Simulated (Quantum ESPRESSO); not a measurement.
**CsBr: optical spectrum from first principles**

Wanted: where CsBr starts to absorb, how strongly, and its refractive index. The cell comes from an older database entry, whose edges can differ from later determinations, mostly by under a per cent.

Method: DFT, PBE, plane waves with norm-conserving potentials (PseudoDojo), scalar-relativistic, independent-particle optical response without local fields and without the non-local commutator, in Quantum ESPRESSO 7.5.

The database entry behind the starting cell differs from later determinations by our own check (0.1 to 0.3 % short, probably kX units), so it need not match the best structure at ambient conditions.

## (1) Starting point

It takes space group Pm-3m (No. 221, cubic). Conventional cell: a = 4.286 Å, b = 4.286 Å, c = 4.286 Å, α = 90.00°, β = 90.00°, γ = 90.00°. Nearest to Cs lie 8 Br at 3.71 Å. Nearest to Br lie 8 Cs at 3.71 Å. Farther neighbours and most contacts between anions are not listed.

As a file:

```cif
data_structure
_symmetry_space_group_name_H-M 'P 1'
_symmetry_Int_Tables_number 1
_cell_length_a 4.2860
_cell_length_b 4.2860
_cell_length_c 4.2860
_cell_angle_alpha 90.000
_cell_angle_beta 90.000
_cell_angle_gamma 90.000
_cell_volume 78.73
loop_
_atom_site_label
_atom_site_type_symbol
_atom_site_fract_x
_atom_site_fract_y
_atom_site_fract_z
_atom_site_occupancy
Cs1 Cs 0.00000 0.00000 0.00000 1
Br2 Br 0.50000 0.50000 0.50000 1
```

## (2) Ground state

The self-consistent density comes first; it also tells whether there is a gap, which decides the occupations and the need for a Drude term.

This step: DFT, PBE, plane waves with norm-conserving potentials (PseudoDojo), scalar-relativistic, ground state (Quantum ESPRESSO 7.5).

Contents of scf.in:

```
&control
  calculation = 'scf'
  prefix = 'x'
  outdir = './tmp'
  pseudo_dir = './'
  verbosity = 'high'
/
&system
  ibrav = 0
  nat = 2
  ntyp = 2
  ecutwfc = 70
  occupations = 'smearing'
  smearing = 'fd'
  degauss = 0.003675
  nbnd = 12
/
&electrons
  conv_thr = 1e-09
  electron_maxstep = 100
/
ATOMIC_SPECIES
  Cs 1.0 Cs.upf
  Br 1.0 Br.upf
CELL_PARAMETERS angstrom
  4.286000000000 0.000000000000 0.000000000000
  0.000000000000 4.286000000000 0.000000000000
  0.000000000000 0.000000000000 4.286000000000
ATOMIC_POSITIONS crystal
  Cs 0.000000000000 0.000000000000 0.000000000000
  Br 0.500000000000 0.500000000000 0.500000000000
K_POINTS automatic
  5 5 5 0 0 0
```

Run with:

```console
$ mpirun -n 4 pw.x -nk 4 -in scf.in
```

The program printed:

```text
for quantum simulation of materials; please cite

     using ibrav=0 with symmetry is DISCOURAGED, use correct ibrav instead

     G-vector sticks info
     --------------------
     sticks:   dense  smooth     PW     G-vecs:    dense   smooth      PW
     Sum        1465    1465    421                42115    42115    6355

     Using Slab Decomposition

     bravais-lattice index     =            0
     lattice parameter (alat)  =       8.0994  a.u.
     unit-cell volume          =     531.3163 (a.u.)^3
     number of atoms/cell      =            2
     number of atomic types    =            2
     number of electrons       =        16.00
     number of Kohn-Sham states=           12
     kinetic-energy cutoff     =      70.0000  Ry
     charge density cutoff     =     280.0000  Ry
     scf convergence threshold =      1.0E-09
     mixing beta               =       0.7000
     number of iterations used =            8  plain     mixing
     Exchange-correlation= PBE
                           (   1   4   3   4   0   0   0)

     celldm(1)=   8.099366  celldm(2)=   0.000000  celldm(3)=   0.000000
     celldm(4)=   0.000000  celldm(5)=   0.000000  celldm(6)=   0.000000

     crystal axes: (cart. coord. in units of alat)
               a(1) = (   1.000000   0.000000   0.000000 )
               a(2) = (   0.000000   1.000000   0.000000 )
               a(3) = (   0.000000   0.000000   1.000000 )

     reciprocal axes: (cart. coord. in units 2 pi/alat)
               b(1) = (  1.000000  0.000000  0.000000 )
               b(2) = (  0.000000  1.000000  0.000000 )
               b(3) = (  0.000000  0.000000  1.000000 )

     ./Cs.upf
     Pseudo is Norm-conserving + core correction, Zval =  9.0
     Generated using ONCVPSP code by D. R. Hamann
     Using radial grid of 2414 points,  8 beta functions with:
                l(1) =   0
                l(2) =   0
                l(3) =   1
                l(4) =   1
                l(5) =   2
                l(6) =   2
                l(7) =   3
                l(8) =   3

     ./Br.upf
     Pseudo is Norm-conserving + core correction, Zval =  7.0
     Generated using ONCVPSP code by D. R. Hamann
     Using radial grid of 1098 points,  6 beta functions with:
                l(1) =   0
                l(2) =   0
                l(3) =   1
                l(4) =   1
                l(5) =   2
                l(6) =   2

     atomic species   valence    mass     pseudopotential
     Cs                9.00     1.00000     Cs( 1.00)
     Br                7.00     1.00000     Br( 1.00)

     48 Sym. Ops., with inversion, found

                                    s                        frac. trans.

     [... symmetry matrices left out ...]
   Cartesian axes

     site n.     atom                  positions (alat units)
         1        Cs     tau(   1) = (   0.0000000   0.0000000   0.0000000  )
         2        Br     tau(   2) = (   0.5000000   0.5000000   0.5000000  )

   Crystallographic axes

     site n.     atom                  positions (cryst. coord.)
         1        Cs     tau(   1) = (  0.0000000  0.0000000  0.0000000  )
         2        Br     tau(   2) = (  0.5000000  0.5000000  0.5000000  )

     number of k points=    10  Fermi-Dirac smearing, width (Ry)=  0.0037
                       cart. coord. in units 2pi/alat
        k(    1) = (   0.0000000   0.0000000   0.0000000), wk =   0.0160000
        k(    2) = (   0.0000000   0.0000000   0.2000000), wk =   0.0960000
        k(    3) = (   0.0000000   0.0000000   0.4000000), wk =   0.0960000
        k(    4) = (   0.0000000   0.2000000   0.2000000), wk =   0.1920000
        k(    5) = (   0.0000000   0.2000000   0.4000000), wk =   0.3840000
        k(    6) = (   0.0000000   0.4000000   0.4000000), wk =   0.1920000
        k(    7) = (   0.2000000   0.2000000   0.2000000), wk =   0.1280000
        k(    8) = (   0.2000000   0.2000000   0.4000000), wk =   0.3840000
        k(    9) = (   0.2000000   0.4000000   0.4000000), wk =   0.3840000
        k(   10) = (   0.4000000   0.4000000   0.4000000), wk =   0.1280000

                       cryst. coord.
        k(    1) = (   0.0000000   0.0000000   0.0000000), wk =   0.0160000
        k(    2) = (   0.0000000   0.0000000   0.2000000), wk =   0.0960000
        k(    3) = (   0.0000000   0.0000000   0.4000000), wk =   0.0960000
        k(    4) = (   0.0000000   0.2000000   0.2000000), wk =   0.1920000
        k(    5) = (   0.0000000   0.2000000   0.4000000), wk =   0.3840000
        k(    6) = (   0.0000000   0.4000000   0.4000000), wk =   0.1920000
        k(    7) = (   0.2000000   0.2000000   0.2000000), wk =   0.1280000
        k(    8) = (   0.2000000   0.2000000   0.4000000), wk =   0.3840000
        k(    9) = (   0.2000000   0.4000000   0.4000000), wk =   0.3840000
        k(   10) = (   0.4000000   0.4000000   0.4000000), wk =   0.1280000

     Dense  grid:    42115 G-vectors     FFT dimensions: (  45,  45,  45)

     Initial potential from superposition of free atoms

     starting charge      15.9618, renormalised to      16.0000
     Starting wfcs are    9 randomized atomic wfcs +    3 random wfcs

     Self-consistent Calculation

     iteration #  1     ecut=    70.00 Ry     beta= 0.70
     Davidson diagonalization with overlap

            58 MiB given to the printing process from OS
            29 MiB allocation reported by mallinfo(arena+hblkhd)
------------------
     ethr =  1.00E-02,  avg # of iterations =  6.0

     Threshold (ethr) on eigenvalues was too large:
     Diagonalizing with lowered threshold

     Davidson diagonalization with overlap

            64 MiB given to the printing process from OS
            30 MiB allocation reported by mallinfo(arena+hblkhd)
------------------
     ethr =  3.31E-04,  avg # of iterations =  3.0

     total energy              =     -78.46022858 Ry
     estimated scf accuracy    <       0.05187672 Ry

     iteration #  2     ecut=    70.00 Ry     beta= 0.70
     Davidson diagonalization with overlap

            73 MiB given to the printing process from OS
            43 MiB allocation reported by mallinfo(arena+hblkhd)
------------------
     ethr =  3.24E-04,  avg # of iterations =  3.2

     total energy              =     -78.47582286 Ry
     estimated scf accuracy    <       0.01301893 Ry

     iteration #  3     ecut=    70.00 Ry     beta= 0.70
     Davidson diagonalization with overlap

            75 MiB given to the printing process from OS
            44 MiB allocation reported by mallinfo(arena+hblkhd)
------------------
     ethr =  8.14E-05,  avg # of iterations =  2.8

     total energy              =     -78.47850378 Ry
     estimated scf accuracy    <       0.00023150 Ry

     iteration #  4     ecut=    70.00 Ry     beta= 0.70
     Davidson diagonalization with overlap

            76 MiB given to the printing process from OS
            46 MiB allocation reported by mallinfo(arena+hblkhd)
------------------
     ethr =  1.45E-06,  avg # of iterations = 11.3

     total energy              =     -78.47861120 Ry
     estimated scf accuracy    <       0.00000741 Ry

     iteration #  5     ecut=    70.00 Ry     beta= 0.70
     Davidson diagonalization with overlap

            78 MiB given to the printing process from OS
            47 MiB allocation reported by mallinfo(arena+hblkhd)
------------------
     ethr =  4.63E-08,  avg # of iterations =  4.4

     total energy              =     -78.47861763 Ry
     estimated scf accuracy    <       0.00000034 Ry

     iteration #  6     ecut=    70.00 Ry     beta= 0.70
     Davidson diagonalization with overlap

            79 MiB given to the printing process from OS
            48 MiB allocation reported by mallinfo(arena+hblkhd)
------------------
     ethr =  2.14E-09,  avg # of iterations =  5.1

     total energy              =     -78.47861805 Ry
     estimated scf accuracy    <       0.00000005 Ry

     iteration #  7     ecut=    70.00 Ry     beta= 0.70
     Davidson diagonalization with overlap

            80 MiB given to the printing process from OS
            49 MiB allocation reported by mallinfo(arena+hblkhd)
------------------
     ethr =  3.27E-10,  avg # of iterations =  2.8

     End of self-consistent calculation

          k = 0.0000 0.0000 0.0000 (  5257 PWs)   bands (ev):

   -16.6364  -9.2381  -3.2271  -3.2271  -3.2271   3.1296   3.1296   3.1296
     7.6571   8.0597   8.0597  12.2764

     occupation numbers
     1.0000   1.0000   1.0000   1.0000   1.0000   1.0000   1.0000   1.0000
     0.0000   0.0000   0.0000   0.0000

          k = 0.0000 0.0000 0.2000 (  5245 PWs)   bands (ev):

   -16.6180  -9.2432  -3.3705  -3.1909  -3.1909   2.5838   3.0601   3.0601
     8.3104   8.5573   8.9009  12.0682

     occupation numbers
     1.0000   1.0000   1.0000   1.0000   1.0000   1.0000   1.0000   1.0000
     0.0000   0.0000   0.0000   0.0000

          k = 0.0000 0.0000 0.4000 (  5234 PWs)   bands (ev):

   -16.5878  -9.2539  -3.5766  -3.1307  -3.1307   1.9089   2.9428   2.9428
     8.9120  10.1153  10.5643  11.5836

     occupation numbers
     1.0000   1.0000   1.0000   1.0000   1.0000   1.0000   1.0000   1.0000
     0.0000   0.0000   0.0000   0.0000

          k = 0.0000 0.2000 0.2000 (  5263 PWs)   bands (ev):

   -16.6005  -9.2330  -3.4429  -3.3013  -3.1593   2.4619   2.8779   3.0383
     8.7466   8.9896   9.4273  11.3960

     occupation numbers
     1.0000   1.0000   1.0000   1.0000   1.0000   1.0000   1.0000   1.0000
     0.0000   0.0000   0.0000   0.0000

     [... further k points left out ...]

     the Fermi energy is     5.2982 ev

!    total energy              =     -78.47861807 Ry
     estimated scf accuracy    <          6.7E-10 Ry
     smearing contrib. (-TS)   =       0.00000000 Ry
     internal energy E=F+TS    =     -78.47861807 Ry

     The total energy is F=E-TS. E is the sum of the following terms:
     one-electron contribution =      -5.04749678 Ry
     hartree contribution      =       8.82677489 Ry
     xc contribution           =     -24.24192374 Ry
     ewald contribution        =     -58.01597245 Ry

     convergence has been achieved in   7 iterations

     XML data file, charge density, pseudopotentials, collected wavefunctions

                                        0.00s GPU  (     148 calls)

=------------------------------------------------------------------------------=
   JOB DONE.
=------------------------------------------------------------------------------=
```

Elapsed: 4.3 s, on 4 MPI ranks of Arm Neoverse V1, shared host; peak memory 0.08 GiB; 17 s of CPU time.

Read-outs, printed or worked out from the files:

* total energy: -78.48 Ry
* gap on the k-mesh: 4.527 eV
* direct gap on the mesh: 4.527 eV

There is a gap, 4.53 eV on this mesh (points off the mesh can give less), so no carriers' term is needed.

(Continued in part 2 of 3.)

[Machine, clock, banner and «Message from routine» lines are left out of the logs.]

[Logs are printed without paths, hosts, clocks, repeated set-up lines and the standing remarks that a program may print on its own settings, such as how far it seeks lower states.]

[Hosts, paths, dates, database ids (printed as entryN), source tags and the programs' standing remarks are cut or masked in the printed files.]
